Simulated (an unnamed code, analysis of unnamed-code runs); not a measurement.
## Formation energy and levels of the self-interstitial Al_i (4-fold void) in Al2ZnS4 (Fd-3m)

Wanted: the transition levels of a self-interstitial in Al2ZnS4 (Fd-3m), from a cell of 56 host atoms with 1 Al put in.

Program: the unnamed code. Level of theory: place-levels on PBEsol runs: charge-transition levels and formation energies with image-charge correction and potential alignment at the atomic sites; PAW set soft_1. Results are calculated unless marked as measured.

## (1) Starting point

The cell holds 57 atoms: 17 Al, 8 Zn and 32 S. Cell: a = 9.974 Å, b = 9.974 Å, c = 9.974 Å, α = 90.0°, β = 90.0°, γ = 90.0°. It derives from Al2ZnS4 (space group Fd-3m). Nearest the centre at fractional (0.413, 0.125, 0.337): Al57 at 0.00 Å, S25 at 2.22 Å, S47 at 2.22 Å, Zn17 at 2.23 Å, Zn23 at 2.23 Å, S33 at 2.64 Å, S30 at 2.64 Å, Al11 at 2.99 Å.

The host's dielectric constants go in as inputs: 6.54 for the electrons alone, 11.03 with the ions, from a response run on this crystal (DFPT, PBEsol) at that run's own cell.

The cell's shortest repeat is 10.0 Å.

## (2) The runs of each charge state

Levels follow from differences of total energies between charge states, each relaxed by itself.

Each atom starts 0.05 Å or so off its site in a random direction: a symmetric start keeps its symmetry, and would miss off-centre moves and Jahn–Teller distortions. Forces are taken at the zone centre alone. The cell holds 1 electron fewer than the neutral one, with a uniform background that keeps it neutral on the whole.

The sampling was tested on the host first: at the k-points planned (1x1x1 Gamma-centred) its energy lies 0.037 eV an atom from the dense-mesh value, so the final energies take a denser sampling.

One of the inputs; charge, spin and start change from state to state.

Input file qp1.relax_smeared/input.yaml:

```yaml
crystal:
  lattice:
    - [9.97351626, 0.0, 0.0]
    - [0.0, 9.97351626, 0.0]
    - [0.0, 0.0, 9.97351626]
  atoms:
    - { symbol: Al, position: [0.375, 0.375, 0.625] }
    - { symbol: Al, position: [0.375, 0.875, 0.125] }
[... 6 atom lines left out ...]
    - { symbol: Al, position: [0.125, 0.125, 0.625] }
[... 1 atom line left out ...]
    - { symbol: Al, position: [0.625, 0.125, 0.125] }
[... 2 atom lines left out ...]
    - { symbol: Al, position: [0.125, 0.875, 0.375] }
    - { symbol: Al, position: [0.625, 0.375, 0.375] }
[... 1 atom line left out ...]
    - { symbol: Zn, position: [0.25, 0.25, 0.25] }
[... 5 atom lines left out ...]
    - { symbol: Zn, position: [0.5, 0.0, 0.5] }
[... 1 atom line left out ...]
    - { symbol: S, position: [0.38407402, 0.11592598, 0.11592598] }
[... 4 atom lines left out ...]
    - { symbol: S, position: [0.36592598, 0.86592598, 0.36592598] }
[... 2 atom lines left out ...]
    - { symbol: S, position: [0.38407402, 0.38407402, 0.38407402] }
[... 3 atom lines left out ...]
    - { symbol: S, position: [0.36592598, 0.13407402, 0.63407402] }
[... 4 atom lines left out ...]
    - { symbol: S, position: [0.13407402, 0.86592598, 0.13407402] }
    - { symbol: S, position: [0.63407402, 0.36592598, 0.13407402] }
    - { symbol: S, position: [0.63407402, 0.86592598, 0.63407402] }
[... 2 atom lines left out ...]
    - { symbol: S, position: [0.63407402, 0.13407402, 0.36592598] }
[... 3 atom lines left out ...]
    - { symbol: S, position: [0.61592598, 0.38407402, 0.61592598] }
    - { symbol: S, position: [0.61592598, 0.88407402, 0.11592598] }
    - { symbol: S, position: [0.11592598, 0.11592598, 0.38407402] }
[... 3 atom lines left out ...]
    - { symbol: Al, position: [0.413281, 0.125, 0.336719] }
  host:
    repeats: [1, 1, 1]
    atoms:
      - { symbol: Al, position: [0.375, 0.375, 0.625] }
      - { symbol: Al, position: [0.375, 0.875, 0.125] }
      # ... 54 more atoms of the perfect host
total_charge: 1
basis:
  ecutwfc: 420
  xc_grid: 2
hamiltonian:
  xc: pbesol
  pseudopotentials: { kind: paw, paw: { folder: soft_1 }, xc_functional: pbe }
kpoints:
  mp_grid: { grid: [1, 1, 1] }
scf:
  occupations: { method: fermi_dirac, width: 0.01 }
  max_iter: 80
output:
  forces: true
  charged_corrections:
    epsilon: 6.54
    static_epsilon: 11.03
    defect_position: [0.413281, 0.125, 0.336719]
relax:
  f_tol: 0.01
  max_steps: 80
  random_displacement: { amplitude: 0.05, seed: 639 }
checkpoint:
  write: "../qp1.relax_smeared.run"
  compress: false
  write_wavefunctions: true
  write_every: 100000
```

Command:

```bash
$ dft run input.yaml --threads 4 --pin off --max-ram 7536MiB --backend cpu --events-out ev --progress --plain --runs-dir out
```

The relaxed structure is kept and the sampling changed to a 2×2×2 shifted mesh.

The run of this state that the levels use, under PBEsol:

Input file qp1.point/input.yaml:

```yaml
crystal:
  checkpoint: "../qp1.relax_smeared.run"
  host: checkpoint
total_charge: 1
basis:
  ecutwfc: 420
  xc_grid: 2
hamiltonian:
  xc: pbesol
  pseudopotentials: { kind: paw, paw: { folder: soft_1 }, xc_functional: pbe }
kpoints:
  mp_grid: { grid: [2, 2, 2], shift: [0.5, 0.5, 0.5] }
scf:
  occupations: { method: fermi_dirac, width: 0.01 }
  max_iter: 80
output:
  forces: true
  eigenvalues: true
  charged_corrections:
    epsilon: 6.54
    static_epsilon: 11.03
    defect_position: [0.413281, 0.125, 0.336719]
  eigenstates: { localisation: true }
  populations: true
  band_densities: [{ bands: [v1, v1] }, { bands: [c1, c1] }]
  write_density: true
  write_potential: true
  volumetric_format: npy
checkpoint:
  read: "../qp1.relax_smeared.run"
  write: "../qp1.point.run"
  compress: false
  write_wavefunctions: false
  write_every: 100000
```

Relaxations under PBEsol at the zone centre alone; times on 4 threads of Arm Neoverse V1, shared host:

| charge | moment (μB) | occupations | outcome | steps | largest displacement against the far atoms (Å) | time |
| --- | --- | --- | --- | --- | --- | --- |
| +1 | 0 | fermi-dirac | converged | 7 | 0.54 | 44 s |
| +2 | 1 | fermi-dirac | converged | 6 | 0.54 | 68 s |
| +1 | 2 | fermi-dirac | converged | 28 | 1.70 | 4.7 min |

Single points under PBEsol at a 2×2×2 shifted mesh; times on 4 threads of Arm Neoverse V1, shared host:

| charge | moment (μB) | occupations | outcome | time |
| --- | --- | --- | --- | --- |
| +1 | 0 | fermi-dirac | converged | 87 s |
| +2 | 1 | fermi-dirac | converged | 3 min |
| +1 | 2 | fermi-dirac | converged | 3.2 min |

Distances (Å) from Al57 to the nearest atoms after relaxation with PBEsol:

| charge | moment (μB) | 1. | 2. | 3. | 4. | 5. | 6. |
| --- | --- | --- | --- | --- | --- | --- | --- |
| +1 | 0 | S 2.52 | S 2.52 | S 2.52 | S 2.52 | S 2.52 | S 2.52 |
| +1 | 2 | S 2.27 | S 2.37 | S 2.37 | S 2.69 | S 2.69 | Zn 2.76 |
| +2 | 1 | S 2.48 | S 2.48 | S 2.48 | S 2.48 | S 2.48 | S 2.48 |

## (3) Levels against the band edges, PBEsol

A charged cell interacts with its images and the background, and its potential has another zero than the host's. place-levels removes the first by a point-charge model, screened by the static dielectric constant since the ions have relaxed around the charge, and the second by comparing potentials at atoms far from the defect.

The host is a run of the defect-free crystal in the same cutoffs, grids and k-points, so that basis and sampling errors cancel in part in the differences. Its band edges come from a run of the primitive cell that searches the zone for them. Chemical potentials are energies per atom of Al (fcc), run with the same functional and cutoff.

Input file levels.point.yaml:

```yaml
host:
  run: host.point.run
  levels_from: { run: edges.point.run }
states: [qp1.point.run, qp2_M1.point.run, qp1_M2.point.run]
geometry_from:
  qp1.point.run: qp1.relax_smeared.run
  qp2_M1.point.run: qp2_M1.relax_smeared.run
  qp1_M2.point.run: qp1_M2.relax_smeared.run
  host.point.run: host.relax.run
chemical_potentials:
  Al:
    energy: -524.554572
    dataset: <sha256 of the dataset>
epsilon: 6.54
static_epsilon: 11.03
vertical:
  - { from: qp1.point.run, to: qp1.point_neutral.run }
  - { from: qp2_M1.point.run, to: qp2_M1.point_neutral.run }
  - { from: qp1_M2.point.run, to: qp1_M2.point_neutral.run }
```

Command:

```bash
$ dft place-levels levels.point.yaml -- --threads 4 --pin off --max-ram 7536MiB
```

Numbers of over 12 decimals in the logs are rounded to 6 here.

What it wrote:

```text
[... repeated set-up lines and file paths are left out, and long positions are rounded to six places ...]
(+2/+1) 1.440 eV above the valence edge, 0.933 eV under the conduction edge
formation energy of charge +2: +0.132 eV with the Fermi level at the valence edge
formation energy of charge +1: +1.573 eV with the Fermi level at the valence edge
vertical +1 to 0: no energy, since no alignment is typed
  the change from vertical[0].from (qp1.point.run) to vertical[0].to (qp1.point_neutral.run): by its potential at epsilon 6.54 it stands at 0.376 0.125 0.374, with an rms radius of about 6.2 Å (3.6 3.6 3.6 Å across the planes of the cell's vectors); [...]
vertical +2 to 0: no energy, since no alignment is typed
  the change from vertical[1].from (qp2_M1.point.run) to vertical[1].to (qp2_M1.point_neutral.run): by its potential at epsilon 6.54 it stands at 0.375 0.125 0.375, with an rms radius of about 5.0 Å (2.9 2.9 2.9 Å across the planes of the cell's vectors); [...]
vertical +1 to 0: no energy, since no alignment is typed
  the change from vertical[2].from (qp1_M2.point.run) to vertical[2].to (qp1_M2.point_neutral.run): by its spins about the atoms it stands at 0.308 0.193 0.365, with an rms radius of about 3.8 Å (2.3 2.3 2.0 Å across the planes of the cell's vectors); [...]
  edges by pbesol of host.levels_from (edges.point.run), its mesh sampled to repeats of 35.26 Å (the valence edge +0.101 eV and the conduction edge -0.305 eV from those of the host's own run), gap 2.373 eV; the host is sampled to repeats of 28.21 Å
  the defect's cells are sampled to repeats of 28.21 Å, like sampling
  charge +2: -63553.3901 eV with its correction of +1.035 eV, at epsilon 11.03, aligned at sites: +0.1414 eV, mean over 30 atomic sites at or beyond 4.99 Å from the defect at [0.4133, 0.1250, 0.3367], with -0.001954 for the charge's moments and without [...]
  charge +1: -63545.7328 eV with its correction of +0.373 eV, at epsilon 11.03, aligned at sites: +0.1875 eV, mean over 30 atomic sites at or beyond 4.99 Å from the defect at [0.4133, 0.1250, 0.3367], with +0.000000 for the charge's moments and without [...]
  charge +1: states[2] (qp1_M2.point.run) stands 0.202 eV higher, with a moment of 2.00 μB against 0.00
  of states[1] (qp2_M1.point.run): it parts from the run at its places by a charge that spreads by about 2.9 Å along one vector (1.7 Å or more is wide), by its potential at epsilon 6.54, taken for that of held ions (one typed too small widens it), where the [...]
  of states[0] (qp1.point.run): it parts from the run at its places by a charge that spreads by about 3.6 Å along one vector (1.7 Å or more is wide), by its potential at epsilon 6.54, taken for that of held ions (one typed too small widens it), where the cell [...]
  of states[2] (qp1_M2.point.run): it parts from the run at its places by a charge that spreads by about 2.3 Å along one vector (1.7 Å or more is wide), by the spins about the atoms, where the cell does not tell a trapped carrier from a band state. [...]
  of vertical[0].from (qp1.point.run): its displacements don't fall off away from the defect: farther atoms stand 0.073 Å off the host's places. [...]
  vertical[0].to (qp1.point_neutral.run): levels filled in part (TS 0.004 eV): its energy is of no whole electron's
  of vertical[0].to (qp1.point_neutral.run): its displacements don't fall off away from the defect: farther atoms stand 0.073 Å off the host's places. [...]
  of vertical[1].from (qp2_M1.point.run): its displacements don't fall off away from the defect: farther atoms stand 0.072 Å off the host's places. [...]
  vertical[1].to (qp2_M1.point_neutral.run): levels filled in part (TS 0.004 eV): its energy is of no whole electron's
  of vertical[1].to (qp2_M1.point_neutral.run): its displacements don't fall off away from the defect: farther atoms stand 0.072 Å off the host's places. [...]
  of vertical[2].from (qp1_M2.point.run): its displacements don't fall off away from the defect: farther atoms stand 0.036 Å off the host's places. [...]
  of vertical[2].to (qp1_M2.point_neutral.run): its displacements don't fall off away from the defect: farther atoms stand 0.036 Å off the host's places. [...]
```

Elapsed: 0.48 s, on 4 threads of Arm Neoverse V1, shared host.

Levels between the charges placed, in eV above the valence top:

|  | gap (eV) | (+2/+1) |
| --- | --- | --- |
| PBEsol | 2.37 | 1.44 |

Corrections by state:

| charge | moment (μB) | image terms and alignment (eV) | band filling (eV) | ε used | over the lowest of its charge, as the program ranks them, band filling apart (eV) |
| --- | --- | --- | --- | --- | --- |
| +2 | 1.0 | 1.035 | - | 11.03 | 0.000 |
| +1 | 0.0 | 0.373 | - | 11.03 | 0.000 |
| +1 | 2.0 | 0.334 | - | 11.03 | 0.202 |

The charged structures listed were also run neutral, and place-levels reads from each pair, by the potential or the spins, how wide the charge is by which they differ; that can be the carrier of either run.

| charge | rms radius (Å) | spread where it is widest against the cell (Å) | wide from (Å) | reading |
| --- | --- | --- | --- | --- |
| +2 | 5.0 | 2.91 | 1.73 | wide |
| +1 | 6.2 | 3.60 | 1.73 | wide |

The neutral runs of these pairs need not share the spin of the lowest neutral state, and very wide values only mean spread over the cell.

From the program's caveats on the states, each cut to its opening words:

- charge +2 (1 μB): it parts from the run at its places by a charge that spreads by about 2.9 Å along one vector (1.7 Å or more is wide), by its potential at epsilon 6.54, taken [...]
- charge +2 (1 μB): the host's ions (past the first shell or, of a walk that freed a part, those that it held) aren't shown at rest: they stand up to 0.214 Å off their sites, 0.96 [...]
- charge +2 (1 μB): its sublattices stand up to 0.0444 Å off the host's, which by the two runs' forces adds about +0.02 eV to its energy against the host's, and moves the band [...]
- charge +2 (1 μB): its displacements don't fall off away from the defect: farther atoms stand 0.072 Å off the host's places
- charge +1: it parts from the run at its places by a charge that spreads by about 3.6 Å along one vector (1.7 Å or more is wide), by its potential at epsilon 6.54, taken [...]
- charge +1: the host's ions (past the first shell or, of a walk that freed a part, those that it held) aren't shown at rest: they stand up to 0.215 Å off their sites, 1.57 [...]
- charge +1: its sublattices stand up to 0.0386 Å off the host's, which by the two runs' forces adds about +0.04 eV to its energy against the host's, and moves the band [...]
- charge +1: its displacements don't fall off away from the defect: farther atoms stand 0.073 Å off the host's places
- charge +1 (2 μB): it parts from the run at its places by a charge that spreads by about 2.3 Å along one vector (1.7 Å or more is wide), by the spins about the atoms, where the [...]
- charge +1 (2 μB): the host's ions (past the first shell or, of a walk that freed a part, those that it held) aren't shown at rest: they stand up to 0.095 Å off their sites, 1.61 [...]
- charge +1 (2 μB): its displacements don't fall off away from the defect: farther atoms stand 0.036 Å off the host's places
- charge +1 (2 μB): its moments are held at its close (magnetization.spin_locking), by a field of 0.144 eV a Bohr magneton, and its energy and levels are of the state that this [...]

Chemical potentials of the elements' reference phases, run alike. Formation energy by charge state (elemental references; gap 2.37 eV):

| charge | at valence top (eV) | at conduction bottom (eV) | correction included (eV) |
| --- | --- | --- | --- |
| +2 | 0.13 | 4.88 | 1.03 |
| +1 | 1.57 | 3.95 | 0.37 |

(Fermi level (eV), lowest formation energy (eV)): (0.00, 0.13), (0.22, 0.56), (0.43, 0.99), (0.65, 1.43), (0.86, 1.86), (1.08, 2.29), (1.30, 2.72), (1.51, 3.08), (1.73, 3.30), (1.94, 3.51), (2.16, 3.73), (2.37, 3.95)

## (4) The same at the relaxations' own k-points

The relaxations' own energies give the levels at their sampling, for comparison.

Input file levels.relax_mesh.yaml:

```yaml
host:
  run: host.relax.run
  levels_from: { run: edges.relax.run }
states: [qp1.relax_smeared.run, qp2_M1.relax_smeared.run, qp1_M2.relax_smeared.run]
chemical_potentials:
  Al:
    energy: -524.554572
    dataset: <sha256 of the dataset>
```

Command:

```bash
$ dft place-levels levels.relax_mesh.yaml -- --threads 4 --pin off --max-ram 7536MiB
```

What it wrote:

```text
(+2/+1) 1.042 eV above the valence edge, 1.331 eV under the conduction edge
formation energy of charge +2: -0.044 eV with the Fermi level at the valence edge
formation energy of charge +1: +0.997 eV with the Fermi level at the valence edge
  edges by pbesol of host.levels_from (edges.relax.run), its mesh sampled to repeats of 35.26 Å (the valence edge -0.002 eV and the conduction edge -0.007 eV from those of the host's own run), gap 2.373 eV; the host is sampled to repeats of 9.97 Å
[... the lines on each state left out ...]
```

Elapsed: 0.15 s, on 4 threads.

Levels between neighbouring charges, in eV above the valence top:

|  | gap (eV) | (+2/+1) |
| --- | --- | --- |
| the zone centre alone | 2.37 | 1.04 |
| a 2×2×2 shifted mesh | 2.37 | 1.44 |

Going from the zone centre alone to a 2×2×2 shifted mesh moves the levels that carry no band-filling term by up to 0.40 eV and formation energies against the elements by up to 0.58 eV.

## (5) Outcome

```
gap of the host                                                             : 2.37 eV (PBEsol)
level (plus 2/plus 1)                                                       : 1.44 eV above the valence top
lowest of the charges placed, just above the valence top (0.02 eV)          : +2
lowest of the charges placed, just below the conduction bottom (0.02 eV)    : +1
lowest formation energy at mid-gap of the charges run, elemental references : 2.51 eV
```

In words: Of the charges placed (+1 and +2), the lowest changes at 1.44 eV (+2/+1) above the valence top, in a gap of 2.37 eV. Charges above +2 and below +1 were not placed, so these runs say nothing of levels that involve them. States placed: +2 at 1 μB; +1 at 0 μB and 2 μB. Other spin states or structures, where not listed, weren't placed. Going from the zone centre alone to a 2×2×2 shifted mesh moves the levels that carry no band-filling term by up to 0.40 eV and formation energies against the elements by up to 0.58 eV. Limits: PBEsol makes the gap too small and tends to spread out bound carriers; force components of up to 0.29 eV/Å remain in a run at the final settings.

[Logs are printed without paths, hosts, clocks, repeated set-up lines and the standing remarks that a program may print on its own settings, such as how far it seeks lower states.]

[Hosts, paths, dates, database ids (printed as entryN), source tags and the programs' standing remarks are cut or masked in the printed files.]

[Where a table of states has a column of steps, it counts the stored structures, which are thinned; the runs took as many ionic steps or more.]

[A defect's name tells the site on which it was built; relaxed atoms can leave that site.]

[For some hosts the program warned that the k-mesh of the response run may be too coarse for force constants and the static dielectric constant; such warnings are not shown here.]
